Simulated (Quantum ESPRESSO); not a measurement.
# AlAs: the gap against the share of exact exchange

Aim: the gap of AlAs for a series of mixing parameters, and the slope.

Calculated with Quantum ESPRESSO 7.5; DFT PBE, scalar-relativistic, plane waves, PseudoDojo norm-conserving pseudopotentials, table sr-pbe-0.4.1-standard, in the first sound run; inputs show where later runs differ.

Most raw output is cut from this account.

## (1) The structure

It takes space group F-43m (No. 216, cubic). Conventional cell: a = 5.661 Å, b = 5.661 Å, c = 5.661 Å, α = 90.00°, β = 90.00°, γ = 90.00°. Nearest to Al lie 4 As at 2.45 Å. Nearest to As lie 4 Al at 2.45 Å. Farther neighbours are not listed.

## (2) Ground state

The semilocal ground state, on a finer mesh, as the point of departure.

File scf.in:

```
&CONTROL
  calculation = 'scf'
  prefix      = 'x'
  outdir      = './tmp'
  pseudo_dir  = './pseudo'
  tprnfor     = .true.
  tstress     = .true.
/
&SYSTEM
  ibrav       = 0
  nat         = 2
  ntyp        = 2
  ecutwfc     = 84.0
  occupations = 'fixed'
  nbnd        = 11
/
&ELECTRONS
  conv_thr         = 1.0d-12
  mixing_beta      = 0.7
  electron_maxstep = 100
/
ATOMIC_SPECIES
 Al     26.9815  Al.upf
 As     74.9216  As.upf
CELL_PARAMETERS angstrom
     0.000000000    2.830400000    2.830400000
     2.830400000    0.000000000    2.830400000
     2.830400000    2.830400000    0.000000000
ATOMIC_POSITIONS crystal
 Al     0.000000000   0.000000000   0.000000000
 As     0.750000000   0.750000000   0.750000000
K_POINTS automatic
 8 8 8 0 0 0
```

The run is started by

```bash
OMP_NUM_THREADS=1 mpirun -n 4 pw.x -nk 4 -in scf.in > scf.out
```

It took 7.8 s on 4 MPI ranks of Arm Neoverse V2, shared host; peak memory 0.08 GiB.

This step gave:

```yaml
free_energy: -2950.2540 eV
energy_per_atom: -1475.1270 eV
volume_per_atom: 22.67 Å³
pressure: 2.565 GPa
gap_on_the_ground_state_mesh: 1.439 eV
```

At this level the gap is 1.44 eV on the k-mesh of the self-consistent run, which can miss the band edges.

## (3) Hybrid run, α = 0.01

A share α of the semilocal exchange (in the screened form, of its short-range part) is replaced by exact exchange; cell, mesh and files are the same in all hybrid runs, which are listed by α.

This step: DFT PBE0-type hybrid, scalar-relativistic, plane waves, PseudoDojo norm-conserving pseudopotentials, table sr-pbe-0.4.1-standard (Quantum ESPRESSO 7.5).

scf.in: that of step 2 with these lines changed.

```diff
@@ -5,15 +5,21 @@
   pseudo_dir  = './pseudo'
-  tprnfor     = .true.
-  tstress     = .true.
+  tprnfor     = .false.
+  tstress     = .false.
 /
 &SYSTEM
-  ibrav       = 0
-  nat         = 2
-  ntyp        = 2
-  ecutwfc     = 84.0
-  occupations = 'fixed'
-  nbnd        = 11
+  ibrav        = 0
+  nat          = 2
+  ntyp         = 2
+  ecutwfc      = 84.0
+  input_dft    = 'pbe0'
+  occupations  = 'fixed'
+  nbnd         = 11
+  nqx1         = 4
+  nqx2         = 4
+  nqx3         = 4
+  ecutfock     = 126
+  exx_fraction = 0.01
 /
 &ELECTRONS
-  conv_thr         = 1.0d-12
+  conv_thr         = 1.0d-08
   mixing_beta      = 0.7
@@ -32,2 +38,2 @@
 K_POINTS automatic
- 8 8 8 0 0 0
+ 4 4 4 0 0 0
```

Wall time 32 s (4 MPI ranks); peak memory 0.29 GiB.

Numbers from this step:

```
free energy                 : -2946.2414 eV
energy per atom             : -1473.1207 eV
gap on the mesh of this run : 1.473 eV
```

At α = 0.01 the gap is 1.473 eV.

## (4) Hybrid run, α = 0.05

Against step 3, at the same geometry, the exact exchange changes.

scf.in: that of step 3 with these lines changed.

```diff
@@ -20,3 +20,3 @@
   ecutfock     = 126
-  exx_fraction = 0.01
+  exx_fraction = 0.05
 /
```

Wall time 42 s (4 MPI ranks); peak memory 0.29 GiB.

At α = 0.05 the gap is 1.704 eV, +231 meV from α = 0.01.

## (5) Hybrid run, α = 0.1

The geometry of step 4 again, with the exact exchange changed.

scf.in: that of step 4 with these lines changed.

```diff
@@ -20,3 +20,3 @@
   ecutfock     = 126
-  exx_fraction = 0.05
+  exx_fraction = 0.1
 /
```

Run time: 51 s. Hardware: 4 MPI ranks; peak memory 0.29 GiB.

At α = 0.1 the gap is 1.998 eV, +294 meV from α = 0.05.

## (6) Hybrid run, α = 0.15

The geometry of step 5 again, with the exact exchange changed.

scf.in: that of step 5 with these lines changed.

```diff
@@ -20,3 +20,3 @@
   ecutfock     = 126
-  exx_fraction = 0.1
+  exx_fraction = 0.15
 /
```

Run time: 61 s. Hardware: 4 MPI ranks; peak memory 0.29 GiB.

At α = 0.15 the gap is 2.296 eV, +299 meV from α = 0.1.

## (7) Hybrid run, α = 0.2

Against step 6, at the same geometry, the exact exchange changes.

scf.in: that of step 6 with these lines changed.

```diff
@@ -20,3 +20,3 @@
   ecutfock     = 126
-  exx_fraction = 0.15
+  exx_fraction = 0.2
 /
```

It took 72 s on 4 MPI ranks; peak memory 0.29 GiB; 4.8 min of CPU time.

At α = 0.2 the gap is 2.601 eV, +304 meV from α = 0.15.

## (8) Hybrid run, α = 0.25

The geometry of step 7 again, with the exact exchange changed.

scf.in: that of step 7 with these lines changed.

```diff
@@ -20,3 +20,3 @@
   ecutfock     = 126
-  exx_fraction = 0.2
+  exx_fraction = 0.25
 /
```

Elapsed: 83 s, on 4 MPI ranks; peak memory 0.29 GiB.

At α = 0.25 the gap is 2.910 eV, +309 meV from α = 0.2.

## (9) Hybrid run, α = 0.3

Against step 8, at the same geometry, the exact exchange changes.

scf.in: that of step 8 with these lines changed.

```diff
@@ -20,3 +20,3 @@
   ecutfock     = 126
-  exx_fraction = 0.25
+  exx_fraction = 0.3
 /
```

Wall time 92 s (4 MPI ranks); peak memory 0.29 GiB; 6.1 min of CPU time.

At α = 0.3 the gap is 3.224 eV, +314 meV from α = 0.25.

## (10) Hybrid run, α = 0.35

The geometry of step 9 again, with the exact exchange changed.

scf.in: that of step 9 with these lines changed.

```diff
@@ -20,3 +20,3 @@
   ecutfock     = 126
-  exx_fraction = 0.3
+  exx_fraction = 0.35
 /
```

Run time: 90 s. Hardware: 4 MPI ranks; peak memory 0.29 GiB.

At α = 0.35 the gap is 3.543 eV, +319 meV from α = 0.3.

## (11) Hybrid run, α = 0.4

Against step 10, at the same geometry, the exact exchange changes.

scf.in: that of step 10 with these lines changed.

```diff
@@ -20,3 +20,3 @@
   ecutfock     = 126
-  exx_fraction = 0.35
+  exx_fraction = 0.4
 /
```

It took 1.7 min on 4 MPI ranks; peak memory 0.29 GiB.

At α = 0.4 the gap is 3.866 eV, +324 meV from α = 0.35.

## (12) Hybrid run, α = 0.45

The geometry of step 11 again, with the exact exchange changed.

scf.in: that of step 11 with these lines changed.

```diff
@@ -20,3 +20,3 @@
   ecutfock     = 126
-  exx_fraction = 0.4
+  exx_fraction = 0.45
 /
```

Elapsed: 100 s, on 4 MPI ranks; peak memory 0.29 GiB.

At α = 0.45 the gap is 4.194 eV, +328 meV from α = 0.4.

## (13) Results

```yaml
alpha_0p01: gap 1.473 eV
alpha_0p05: gap 1.704 eV
alpha_0p1: gap 1.998 eV
alpha_0p15: gap 2.296 eV
alpha_0p2: gap 2.601 eV
alpha_0p25: gap 2.910 eV
alpha_0p3: gap 3.224 eV
alpha_0p35: gap 3.543 eV
alpha_0p4: gap 3.866 eV
alpha_0p45: gap 4.194 eV
```

The gap grows almost linearly with the share α of exact exchange: E_g = 1.38 eV + 6.18 eV · α, with a largest miss of 29 meV. The exchange is unscreened, so its long-range part is mixed in too and converges slowly with the mesh. The gap is read on the 4×4×4 mesh, with exchange summed on 4×4×4 points; an extremum off the mesh would lower it, and a coarse exchange sum shifts gap and slope. Total energies of these runs are not comparable with the semilocal one. The pseudopotentials and their core corrections were made with PBE. Spin–orbit coupling is left out.

[Launcher and loader lines and one remark on files are left out of these logs.]

[Logs are printed without paths, hosts, clocks, repeated set-up lines and the standing remarks that a program may print on its own settings, such as how far it seeks lower states.]

[Hosts, paths, dates, database ids (printed as entryN), source tags and the programs' standing remarks are cut or masked in the printed files.]
